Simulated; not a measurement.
# Magnetic state of ErGa2 from several starts, part 2 of 2

A self-consistent run ends on one state, which hangs on the start. Several orders of ErGa2 are therefore started and their energies compared.

Plane-wave spin-polarised DFT; first run at LDA with U = 6 eV on Er f; each input names its own settings.

So far. Step 2 (Run 1 (ferro +)): The run ends ferromagnetic, with moments up to 2.90 μB. Step 3 (Start 2: antiferro q=(0,1/2,1/2) +−): The run ends antiferromagnetic, with moments up to 2.07 μB, 73.1 meV an atom below the first run in free energy.

In doubt: couplings from runs with rigid moments are approximate, which bears on exchange couplings and what follows from them; a part-filled 4f shell, where there is one, can sit in one of many states (in some of the runs), so energies may not be the lowest and differences between runs may mislead; derivatives with an open 4f shell can jump between states (in some of the runs), which bears on exchange couplings and what follows from them.

**4. Start 3: antiferro q=(0,1/2,0) +−**

Level of this step: LDA with U = 6 eV on Er f; plane-wave spin-polarised DFT, collinear, default PAW files, self-consistent single point.

This order needs a doubled cell of 6 atoms.

This run holds the same structure in another cell (c 5.822 → 4.000 Å, α 43.4 → 90.0°, β 111.3 → 90.0°).

input.yaml

```yaml
crystal:
  lattice:
    - [4.23, 0.0, 0.0]
    - [-4.23, 7.326574916, 0.0]
    - [0.0, 0.0, 4.0]
  atoms:
    - { symbol: Er, position: [0.0, 0.0, 0.0], spin: 3.0 }
    - { symbol: Er, position: [0.0, 0.5, 0.0], spin: -3.0 }
    - { symbol: Ga, position: [0.3333333333, 0.3333333334, 0.5] }
    - { symbol: Ga, position: [0.3333333333, 0.8333333333, 0.5] }
    - { symbol: Ga, position: [0.6666666667, 0.1666666666, 0.5] }
    - { symbol: Ga, position: [0.6666666667, 0.6666666666, 0.5] }
magnetization:
  spin_polarized: true
kpoints:
  mp_grid: { grid: [12, 6, 12] }
hamiltonian:
  xc: lda
  hubbard: { sites: [{ species: Er, l: f, u_eff: 6.0 }] }
scf:
  occupations: { method: fermi_dirac, width: 0.05 }
  lower_state_search: "off"
checkpoint:
  write: ground.run
  compress: false
  write_wavefunctions: false
  write_every: 100000
```

Run with:

```bash
$ dft run input.yaml --threads 2 --pin off --max-ram 5120MiB --backend cpu --events-out ev --progress --plain --runs-dir out
```

Numbers of over 12 decimals in the logs are rounded to 6 here.

What it wrote:

```text
Er: projections on atomic orbitals take those of the free atom [Kr 4d10] 4f12 5s2 5p6 5d0 6s2, of charge +0.00 (hamiltonian.pseudopotentials.projection_atoms); the dataset's partial waves leave at most 1.3e-4 of an orbital's norm unspanned inside its sphere
Ga: projections on atomic orbitals take those of the free atom [Ar] 3d10 4s2 4p1, of charge +0.00 (hamiltonian.pseudopotentials.projection_atoms); the dataset's partial waves leave at most 1.1e-6 of an orbital's norm unspanned inside its sphere
Engine: dft, aarch64-unknown-linux-gnu
Pseudopotentials: kind: paw
[...]
SCF iter  30: F=—  HF=-38554.822584 eV  |F-HF|=—  |Δ(HF+E_count)|=   1.95e-2  Δρ=1.43e-3 (↑1.43e-3 ↓1.25e-3)  dr2=4.64e-3  dr2_m=5.86e-4  M=0.011 μB ∫|m|=4.212 μB  β_m=0.72  ethr=5.68e-6  ⟨swp⟩=3.6  Hψ=58431  notcnv=0  defer=2445
SCF iter  31: F=—  HF=-38554.811318 eV  |F-HF|=—  |Δ(HF+E_count)|=   1.13e-2  Δρ=1.21e-2 (↑1.71e-3 ↓1.21e-2)  dr2=1.94e-1  dr2_m=3.95e-2  M=0.071 μB ∫|m|=4.291 μB  β_m=0.31  ethr=4.83e-6  ⟨swp⟩=3.3  Hψ=62281  notcnv=0  defer=2531  recentre
Error: SIGTERM received: cancelled by the caller after 31 completed SCF iterations
```

Wall time 4.7 min (2 threads of Arm Neoverse V2, shared host); peak memory 2.2 GiB.

Residual by cycle:

cycle, log10 residual and a bar from the least value:
```
        1        1.8 ###########################
        4        2.1 #############################
        6        1.4 ########################
        9        2.3 ##############################
       12        2.0 #############################
       15        0.7 ####################
       17        0.6 ###################
       20        0.0 ###############
       23       -2.3 
       26       -2.0 ##
       28        0.9 #####################
       31       -0.7 ##########
```

The run was cut off at its time limit.

After 31 cycles the residual stands at 0.19.

The program's message: “Error: SIGTERM received: cancelled by the caller after 31 completed SCF iterations”

**5. Start 4: antiferro q=(0,0,1/2) +−**

The cell is doubled to 6 atoms to hold this order.

This run holds the same structure in another cell (b 8.460 → 4.230 Å, c 5.822 → 8.000 Å, α 43.4 → 90.0°, β 111.3 → 90.0°).

input.yaml, the sections that differ from step 4:

```yaml
crystal:
  lattice:
    - [4.23, 0.0, 0.0]
    - [-2.115, 3.663287458, 0.0]
    - [0.0, 0.0, 8.0]
  atoms:
    - { symbol: Er, position: [0.0, 0.0, 0.0], spin: 3.0 }
    - { symbol: Er, position: [0.0, 0.0, 0.5], spin: -3.0 }
    - { symbol: Ga, position: [0.3333333333, 0.6666666667, 0.25] }
    - { symbol: Ga, position: [0.3333333333, 0.6666666667, 0.75] }
    - { symbol: Ga, position: [0.6666666667, 0.3333333333, 0.25] }
    - { symbol: Ga, position: [0.6666666667, 0.3333333333, 0.75] }
kpoints:
  mp_grid: { grid: [12, 12, 6] }
# magnetization, hamiltonian, scf, checkpoint: as in step 4
```

What it wrote:

```text
Er: projections on atomic orbitals take those of the free atom [Kr 4d10] 4f12 5s2 5p6 5d0 6s2, of charge +0.00 (hamiltonian.pseudopotentials.projection_atoms); the dataset's partial waves leave at most 1.3e-4 of an orbital's norm unspanned inside its sphere
Ga: projections on atomic orbitals take those of the free atom [Ar] 3d10 4s2 4p1, of charge +0.00 (hamiltonian.pseudopotentials.projection_atoms); the dataset's partial waves leave at most 1.1e-6 of an orbital's norm unspanned inside its sphere
Engine: dft, aarch64-unknown-linux-gnu
Pseudopotentials: kind: paw
[...]
SCF iter 104: F=—  HF=-38554.390226 eV  |F-HF|=—  |Δ(HF+E_count)|=   5.44e-2  Δρ=4.90e-4 (↑4.90e-4 ↓4.90e-4)  dr2=4.87e-4  dr2_m=2.33e-6  M=0.000 μB ∫|m|=5.871 μB  ethr=1.39e-7  ⟨swp⟩=7.4  Hψ=33193  notcnv=0
SCF iter 105: F=—  HF=-38554.390204 eV  |F-HF|=—  |Δ(HF+E_count)|=   2.19e-5  Δρ=1.11e-4 (↑1.11e-4 ↓1.11e-4)  dr2=1.39e-5  dr2_m=8.64e-6  M=0.000 μB ∫|m|=5.861 μB  ethr=1.39e-7  ⟨swp⟩=4.5  Hψ=26188  notcnv=0
SCF iter 106: F=—  HF=-38554.390208 eV  |F-HF|=—  |Δ(HF+E_count)|=   3.92e-6  Δρ=1.95e-5 (↑1.95e-5 ↓1.95e-5)  dr2=1.20e-6  dr2_m=1.91e-8  M=0.000 μB ∫|m|=5.860 μB  ethr=1.45e-8  ⟨swp⟩=4.3  Hψ=16797  notcnv=0
```

Run time: 4.7 min. Hardware: 2 threads; peak memory 2 GiB.

Residual by cycle:

cycle, log10 residual and a bar from the least value:
```
        1        1.8 ##############################
       11        0.8 ##########################
       20       -2.5 #############
       30       -1.4 #################
       39       -1.6 #################
       49       -1.0 ###################
       58       -2.4 ##############
       68       -2.6 #############
       77       -2.9 ############
       87       -3.7 #########
       96       -1.9 ################
      106       -5.9
```

The run was cut off at its time limit.

After 106 cycles the residual stands at 1.2e-6.

**6. Energies of the orders**

Lowest of the starts tried; no proof of the ground state. Ranking, by row:

```tsv
typed order	final state	order kept	energy over the lowest (meV an atom)	energy (meV a magnetic atom)	largest moment (μB)	net moment (μB a cell)	atoms
antiferro q=(0,1/2,1/2) +-	antiferromagnetic	yes	0	0	2.068	0	6
ferro +	ferromagnetic	yes	73.1	219.3	2.897	2.938	3
```

**7. What came out**

```yaml
lowest_state_found: antiferromagnetic (typed antiferro q=(0,1/2,1/2) +−)
largest_site_moment_in_that_state: 2.07 μB
net_moment_a_cell_in_that_state: 0 μB
next_state: ferromagnetic, 219 meV a magnetic atom higher
```

What this shows: Of the runs that finished, the antiferromagnetic state from the start «antiferro q=(0,1/2,1/2) +−» lies lowest, with moments up to 2.07 μB, 219 meV a magnetic atom below the next, a ferromagnetic state. A coupling run on the lowest state with moments reads a negative rotation (-0.52 meV a cell at q = (0.00, 0.31, 0.00) of its cell, a point of a coarse mesh), so another order, collinear or not, may lie lower; for orders in the ranking the self-consistent energies outweigh this reading. Not in the ranking, since the run did not finish: «antiferro q=(0,1/2,0) +−» and «antiferro q=(0,0,1/2) +−».

Caveats: Only free energies at a smearing of 0.05 eV are compared; with states at the Fermi level the differences shift at zero width. Only the starts of this study were tried; further patterns, canted and longer-period orders are not in the ranking. The cell is a database entry; whether it is the phase that this substance takes at low temperature was not checked, so the results belong to this structure alone. The program's own search for lower states was off in the run that this rests on. The orders may have ended in unlike orbital states under U, so the ranking may not be one of magnetic orders alone and the state may not be the lowest. Open f shells have many stationary orbital fillings and no spin–orbit coupling acts here, so the state need not be the lowest and spin-only moments miss the orbital part.

[Logs and program files are shortened in this print: banners, set-up blocks, solver, clock and traceback lines can be left out without a mark of their own.]

[Logs are printed without paths, hosts, clocks, repeated set-up lines and the standing remarks that a program may print on its own settings, such as how far it seeks lower states.]

[Hosts, paths, dates, database ids (printed as entryN), source tags and the programs' standing remarks are cut or masked in the printed files.]

[Where a cell is said to come from a database of computed structures, the database is the Materials Project.]
